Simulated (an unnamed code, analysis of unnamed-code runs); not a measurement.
# Y_Al in Al2O3 (R-3c): charge-transition levels and formation energies

Aim: at which Fermi levels does Y_Al in Al2O3 (R-3c) change its charge? The model is a cell of 80 host atoms with 1 Al taken out and 1 Y put in.

Calculated with the unnamed code; place-levels on PBE runs: charge-transition levels and formation energies with image-charge correction and potential alignment at the atomic sites; PAW set soft_1.

**Measured values to reproduce.**

For Al2O3, alpha (corundum) (high-purity reference sample), “Multi-petahertz electron interference in Cr:Al2O3 solid-state material” (2018, pmc:5906618) quotes earlier work: band gap (optical band gap of host from absorption) 8.7 eV [literature value quoted for a high-purity sample; optical absorption edge, temperature …].

This is a report of a sequence of runs, with most program output left out.

## 1. The structure

The cell holds 80 atoms: 31 Al, 1 Y and 48 O. Cell: a = 10.361 Å, b = 10.361 Å, c = 10.361 Å, α = 55.3°, β = 55.3°, γ = 55.3°. It derives from Al2O3 (space group R-3c). Nearest the centre at fractional (0.426, 0.426, 0.426): Y2 at 0.00 Å, O49 at 1.87 Å, O26 at 1.87 Å, O20 at 1.87 Å, O18 at 1.99 Å, O25 at 1.99 Å, O47 at 1.99 Å, Al1 at 2.68 Å.

The host's dielectric constants go in as inputs: (3.29, 3.29, 3.26) for the electrons alone, (9.66, 9.66, 11.75) with the ions, from a response run on this crystal (DFPT, PBEsol) at that run's own cell.

The cell's shortest repeat is 9.6 Å.

## 2. Charge states

Levels follow from differences of total energies between charge states, each relaxed by itself.

Each atom starts 0.05 Å or so off its site in a random direction: a symmetric start keeps its symmetry, and would miss off-centre moves and Jahn–Teller distortions. Forces are taken at the zone centre alone. The cell holds 1 electron fewer than the neutral one, with a uniform background that keeps it neutral on the whole. The electron count is odd, so at least one spin is unpaired; this run locks the moment at 1 μB.

The sampling was tested on the host first: at the k-points planned (1x1x1 Gamma-centred) its energy lies 0.006 eV an atom from the dense-mesh value, under the bound of 0.02 eV set for this test; that bounds the host's error, not the defect's.

One state's input; the others differ in charge, spin, start and seed, and in occupations where the table says so.

qp1_M1.relax_smeared/input.yaml

```yaml
crystal:
  lattice:
    - [4.80788353, 2.77583285, 8.7484142]
    - [-4.80788353, 2.77583285, 8.7484142]
    - [0.0, -5.5516657, 8.7484142]
  atoms:
    - { symbol: Al, position: [0.32394385, 0.32394385, 0.32394385] }
    - { symbol: "Y", position: [0.42605615, 0.42605615, 0.42605615] }
    - { symbol: Al, position: [0.07394385, 0.07394385, 0.07394385] }
    - { symbol: Al, position: [0.17605615, 0.17605615, 0.17605615] }
    - { symbol: O, position: [0.22192543, 0.02807457, 0.375] }
    - { symbol: O, position: [0.47192543, 0.125, 0.27807457] }
    - { symbol: O, position: [0.02807457, 0.375, 0.22192543] }
    - { symbol: O, position: [0.375, 0.22192543, 0.02807457] }
    - { symbol: O, position: [0.125, 0.27807457, 0.47192543] }
    - { symbol: O, position: [0.27807457, 0.47192543, 0.125] }
    - { symbol: Al, position: [0.32394385, 0.32394385, 0.82394385] }
    - { symbol: Al, position: [0.42605615, 0.42605615, 0.92605615] }
    - { symbol: Al, position: [0.07394385, 0.07394385, 0.57394385] }
    - { symbol: Al, position: [0.17605615, 0.17605615, 0.67605615] }
    - { symbol: O, position: [0.22192543, 0.02807457, 0.875] }
    - { symbol: O, position: [0.47192543, 0.125, 0.77807457] }
    - { symbol: O, position: [0.02807457, 0.375, 0.72192543] }
    - { symbol: O, position: [0.375, 0.22192543, 0.52807457] }
    - { symbol: O, position: [0.125, 0.27807457, 0.97192543] }
    - { symbol: O, position: [0.27807457, 0.47192543, 0.625] }
    - { symbol: Al, position: [0.32394385, 0.82394385, 0.32394385] }
    - { symbol: Al, position: [0.42605615, 0.92605615, 0.42605615] }
    - { symbol: Al, position: [0.07394385, 0.57394385, 0.07394385] }
    - { symbol: Al, position: [0.17605615, 0.67605615, 0.17605615] }
    - { symbol: O, position: [0.22192543, 0.52807457, 0.375] }
    - { symbol: O, position: [0.47192543, 0.625, 0.27807457] }
    - { symbol: O, position: [0.02807457, 0.875, 0.22192543] }
    - { symbol: O, position: [0.375, 0.72192543, 0.02807457] }
    - { symbol: O, position: [0.125, 0.77807457, 0.47192543] }
    - { symbol: O, position: [0.27807457, 0.97192543, 0.125] }
    - { symbol: Al, position: [0.32394385, 0.82394385, 0.82394385] }
    - { symbol: Al, position: [0.42605615, 0.92605615, 0.92605615] }
    - { symbol: Al, position: [0.07394385, 0.57394385, 0.57394385] }
    - { symbol: Al, position: [0.17605615, 0.67605615, 0.67605615] }
    - { symbol: O, position: [0.22192543, 0.52807457, 0.875] }
    - { symbol: O, position: [0.47192543, 0.625, 0.77807457] }
    - { symbol: O, position: [0.02807457, 0.875, 0.72192543] }
    - { symbol: O, position: [0.375, 0.72192543, 0.52807457] }
    - { symbol: O, position: [0.125, 0.77807457, 0.97192543] }
    - { symbol: O, position: [0.27807457, 0.97192543, 0.625] }
    - { symbol: Al, position: [0.82394385, 0.32394385, 0.32394385] }
    - { symbol: Al, position: [0.92605615, 0.42605615, 0.42605615] }
    - { symbol: Al, position: [0.57394385, 0.07394385, 0.07394385] }
    - { symbol: Al, position: [0.67605615, 0.17605615, 0.17605615] }
    - { symbol: O, position: [0.72192543, 0.02807457, 0.375] }
    - { symbol: O, position: [0.97192543, 0.125, 0.27807457] }
    - { symbol: O, position: [0.52807457, 0.375, 0.22192543] }
    - { symbol: O, position: [0.875, 0.22192543, 0.02807457] }
    - { symbol: O, position: [0.625, 0.27807457, 0.47192543] }
    - { symbol: O, position: [0.77807457, 0.47192543, 0.125] }
    - { symbol: Al, position: [0.82394385, 0.32394385, 0.82394385] }
    - { symbol: Al, position: [0.92605615, 0.42605615, 0.92605615] }
    - { symbol: Al, position: [0.57394385, 0.07394385, 0.57394385] }
    - { symbol: Al, position: [0.67605615, 0.17605615, 0.67605615] }
[... 6 lines left out ...]
    - { symbol: Al, position: [0.82394385, 0.82394385, 0.32394385] }
    - { symbol: Al, position: [0.92605615, 0.92605615, 0.42605615] }
    - { symbol: Al, position: [0.57394385, 0.57394385, 0.07394385] }
    - { symbol: Al, position: [0.67605615, 0.67605615, 0.17605615] }
[... 4 lines left out ...]
    - { symbol: O, position: [0.625, 0.77807457, 0.47192543] }
    - { symbol: O, position: [0.77807457, 0.97192543, 0.125] }
    - { symbol: Al, position: [0.82394385, 0.82394385, 0.82394385] }
    - { symbol: Al, position: [0.92605615, 0.92605615, 0.92605615] }
    - { symbol: Al, position: [0.57394385, 0.57394385, 0.57394385] }
    - { symbol: Al, position: [0.67605615, 0.67605615, 0.67605615] }
    - { symbol: O, position: [0.72192543, 0.52807457, 0.875] }
    - { symbol: O, position: [0.97192543, 0.625, 0.77807457] }
    - { symbol: O, position: [0.52807457, 0.875, 0.72192543] }
    - { symbol: O, position: [0.875, 0.72192543, 0.52807457] }
    - { symbol: O, position: [0.625, 0.77807457, 0.97192543] }
    - { symbol: O, position: [0.77807457, 0.97192543, 0.625] }
  host:
    repeats: [2, 2, 2]
    atoms:
      - { symbol: Al, position: [0.64788771, 0.64788771, 0.64788771] }
      - { symbol: Al, position: [0.85211229, 0.85211229, 0.85211229] }
      # ... 8 more atoms of the perfect host
total_charge: 1
basis:
  ecutwfc: 420
  xc_grid: 2
hamiltonian:
  xc: pbe
  pseudopotentials: { kind: paw, paw: { folder: soft_1 } }
kpoints:
  mp_grid: { grid: [1, 1, 1] }
magnetization:
  spin_polarized: true
  initial_magnetization: 1
  spin_locking: { lock_magnetization: hard }
scf:
  occupations: { method: fermi_dirac, width: 0.01 }
  max_iter: 80
output:
  forces: true
  charged_corrections:
    epsilon: [3.29, 3.29, 3.26]
    static_epsilon: [9.66, 9.66, 11.75]
    defect_position: [0.426056, 0.426056, 0.426056]
relax:
  f_tol: 0.01
  max_steps: 80
  random_displacement: { amplitude: 0.05, seed: 468 }
checkpoint:
  write: "../qp1_M1.relax_smeared.run"
  compress: false
  write_wavefunctions: true
  write_every: 100000
```

On the command line:

```console
$ dft run input.yaml --threads 4 --pin off --max-ram 7536MiB --backend cpu --events-out ev --progress --plain --runs-dir out
```

The run of this state that the levels use, under PBE:

qp1_M1.point/input.yaml

```yaml
crystal:
  checkpoint: "../qp1_M1.relax_smeared.run"
  host: checkpoint
total_charge: 1
basis:
  ecutwfc: 420
  xc_grid: 2
hamiltonian:
  xc: pbe
  pseudopotentials: { kind: paw, paw: { folder: soft_1 } }
kpoints:
  mp_grid: { grid: [1, 1, 1] }
magnetization:
  spin_polarized: true
  initial_magnetization: 1
  spin_locking: { lock_magnetization: hard }
scf:
  occupations: { method: fermi_dirac, width: 0.01 }
  max_iter: 80
output:
  forces: true
  eigenvalues: true
  charged_corrections:
    epsilon: [3.29, 3.29, 3.26]
    static_epsilon: [9.66, 9.66, 11.75]
    defect_position: [0.426056, 0.426056, 0.426056]
  eigenstates: { localisation: true }
  populations: true
  efg: {}
  band_densities: [{ bands: [v1, v1] }, { bands: [c1, c1] }]
  write_density: true
  write_potential: true
  volumetric_format: npy
  elf: true
checkpoint:
  read: "../qp1_M1.relax_smeared.run"
  write: "../qp1_M1.point.run"
  compress: false
  write_wavefunctions: false
  write_every: 100000
```

Relaxations under PBE at the zone centre alone; times on 4 threads of Arm Neoverse V1, shared host:

```csv
charge,moment (μB),occupations,outcome,steps,largest displacement against the far atoms (Å),time
0,0,fermi-dirac,converged,6,0.32,27 s
+1,1,fermi-dirac,converged,10,0.33,2.8 min
```

Single points under PBE at the zone centre alone; times on 4 threads of Arm Neoverse V1, shared host:

```csv
charge,moment (μB),occupations,outcome,time
0,0,fermi-dirac,converged,4.7 s
+1,1,fermi-dirac,converged,16 s
```

Distances (Å) from Y2 to the nearest atoms after relaxation with PBE:

```csv
charge,moment (μB),1.,2.,3.,4.,5.,6.
0,0,O 2.07,O 2.07,O 2.07,O 2.30,O 2.30,O 2.30
+1,1,O 2.08,O 2.08,O 2.08,O 2.29,O 2.29,O 2.30
```

## 3. Levels against the band edges, PBE

A charged cell interacts with its images and the background, and its potential has another zero than the host's. place-levels removes the first by a point-charge model, screened by the static dielectric constant since the ions have relaxed around the charge, and the second by comparing potentials at atoms far from the defect.

The host is a run of the defect-free crystal in the same cutoffs, grids and k-points, so that basis and sampling errors cancel in part in the differences. The host is run in a cell of 10 atoms on a matching mesh. Its band edges are searched through the zone by a band path, so the gap is smaller than, or equal to, that on the mesh. Chemical potentials are energies per atom of Al (fcc) and Y (hcp), run with the same functional and cutoff.

levels.point.yaml

```yaml
host:
  run: host.point.run
states: [q0.point.run, qp1_M1.point.run]
geometry_from:
  q0.point.run: q0.relax_smeared.run
  qp1_M1.point.run: qp1_M1.relax_smeared.run
  host.point.run: host.relax.run
chemical_potentials:
  Al:
    energy: -537.508808
    dataset: <sha256 of the dataset>
  "Y":
    energy: -3848.689852
    dataset: "<sha256 of the dataset>"
epsilon: [3.29, 3.29, 3.26]
static_epsilon: [9.66, 9.66, 11.75]
vertical:
  - { from: qp1_M1.point.run, to: qp1_M1.point_neutral.run }
```

On the command line:

```console
$ dft place-levels levels.point.yaml -- --threads 4 --pin off --max-ram 7536MiB
```

Run time: 0.22 s. Hardware: 4 threads of Arm Neoverse V1, shared host.

Levels between the charges placed, in eV above the valence top:

```csv
,gap (eV),(+1/0)
PBE,5.85,0.00
```

Corrections by state:

```csv
charge,moment (μB),image terms and alignment (eV),band filling (eV),ε used,"over the lowest of its charge, as the program ranks them, band filling apart (eV)"
+1,1.0,0.464,-0.021,"principal values (9.66, 9.66, 11.75)",0.000
0,0.0,0.000,-,-,0.000
```

The charged structures listed were also run neutral, and place-levels reads from each pair, by the potential or the spins, how wide the charge is by which they differ; that can be the carrier of either run.

```csv
charge,rms radius (Å),spread where it is widest against the cell (Å),wide from (Å),reading
+1,4.1,2.43,1.37,wide
```

The neutral runs of these pairs need not share the spin of the lowest neutral state, and very wide values only mean spread over the cell.

From the program's caveats on the states, each cut to its opening words:

- charge +1 (1 μB): it parts from the run at its places by a charge that spreads by about 2.4 Å along one vector (1.4 Å or more is wide), by its potential at epsilon [3.29, 3.29, [...]
- charge +1 (1 μB), 0: its only k-point is the zone centre, where a defect's energies can be off by tenths of an eV or more
- charge +1 (1 μB): a band-filling correction moves a carrier to the host's band edge, which changes its energy by -0.021 eV
- charge +1 (1 μB): its alignment with the host at atomic sites is doubtful: the mean over the far sites moves by -0.0717 eV from their farther parts to their nearer, more than [...]
- charge +1 (1 μB): its displacements don't fall off away from the defect: farther atoms stand 0.019 Å off the host's places
- charge +1 (1 μB): flagged: stability check not made
- charge 0: its alignment with the host at atomic sites is doubtful: the mean over the far sites moves by -0.0830 eV from their farther parts to their nearer, more than [...]
- charge 0: its displacements don't fall off away from the defect: farther atoms stand 0.018 Å off the host's places

The host's formation energy from the elements is -2.977 eV per atom; it sets how far the chemical potentials can move.

Formation energies (eV), Al-rich (Δμ(Al) = 0.00 eV, Δμ(O) = -4.96 eV, Δμ(Y) = 0.00 eV):

```csv
charge,Fermi level at the valence top,at the conduction bottom
+1,0.90,6.75
0,0.90,0.90
```

Formation energies (eV), O-rich (Δμ(O) = 0.00 eV, Δμ(Al) = -7.44 eV, Δμ(Y) = 0.00 eV):

```csv
charge,Fermi level at the valence top,at the conduction bottom
+1,-6.54,-0.69
0,-6.54,-6.54
```

## 4. A changed set-up

In this try the input is made faulty on purpose, to show what that does.

Another version of the file is tried.

levels.try0.yaml is levels.point.yaml with these lines changed:

```diff
-  Al:
-    energy: -537.508808
-    dataset: <sha256 of the dataset>
-  "Y":
-    energy: -3848.689852
-    dataset: "<sha256 of the dataset>"
+  Al: -537.508808
+  "Y": -3848.689852
```

On the command line:

```console
$ dft place-levels levels.try0.yaml -- --threads 4 --pin off --max-ram 7536MiB
```

Wall time 0.01 s (4 threads of Arm Neoverse V1, shared host).

The change: chemical potentials as bare numbers.

No levels were formed: the file was rejected.

## 5. Results

| Item | Value |
| --- | --- |
| gap of the host | 5.85 eV (PBE) |
| level (plus 1/0) | 0.00 eV above the valence top (-0.02 eV above the valence top without the band-filling term) |
| lowest of the charges placed, just above the valence top (0.02 eV) | 0 |
| lowest of the charges placed, just below the conduction bottom (0.02 eV) | 0 |
| lowest formation energy at mid-gap of the charges run, Al-rich | 0.90 eV |
| lowest formation energy at mid-gap of the charges run, O-rich | -6.54 eV |

In words: Of the charges placed (0 and +1), 0 is the lowest from 0.02 eV above the valence top to 0.02 eV below the conduction bottom, a gap of 5.85 eV. Charges below 0 were not placed, so these runs say nothing of levels that involve them. States placed: +1 at 1 μB; 0 at 0 μB. Other spin states or structures, where not listed, weren't placed. The program finds carriers beyond a band edge of the host and adds a band-filling term at charge +1 (-0.02 eV); steps to such a charge show no bound level, and a defect level inside a band would be read the same way. Y is taken at its element; compounds, which aren't counted here, bound the chemical potentials and would shift these formation energies. The lowest formation energy (O-rich) is negative across the gap, so the defect would form by itself: these chemical potentials lie beyond what competing compounds allow, or the host is unstable against it. The program doubts the alignment of potentials for at least one state, a sign that the cell is small. Limits: sampling at the zone centre alone can move energies of charged and open-shell states by tenths of an eV or more in cells of this size; PBE makes the gap too small and tends to spread out bound carriers; where a gas molecule sets a chemical potential or the host's formation energy, its binding is uncorrected.

Calculation against experiment:

| quantity | measured | PBE |
| --- | --- | --- |
| band gap (least gap of the host; the measured gap is an optical one, which needn't be the least gap) (eV) | 8.7 | 5.85 (-2.85 eV) |

Measured values from pmc:5906618 (2018).

Verdict: The band gap is off by -2.85 eV: a clear miss. Local and semilocal functionals usually give gaps below the measured ones. An optical gap can lie under the band gap by the exciton's binding. Zero-point and thermal motion shift the measured gap.

[Logs are printed without paths, hosts, clocks, repeated set-up lines and the standing remarks that a program may print on its own settings, such as how far it seeks lower states.]

[Hosts, paths, dates, database ids (printed as entryN), source tags and the programs' standing remarks are cut or masked in the printed files.]

[Where a table of states has a column of steps, it counts the stored structures, which are thinned; the runs took as many ionic steps or more.]

[A defect's name tells the site on which it was built; relaxed atoms can leave that site.]

[For some hosts the program warned that the k-mesh of the response run may be too coarse for force constants and the static dielectric constant; such warnings are not shown here.]
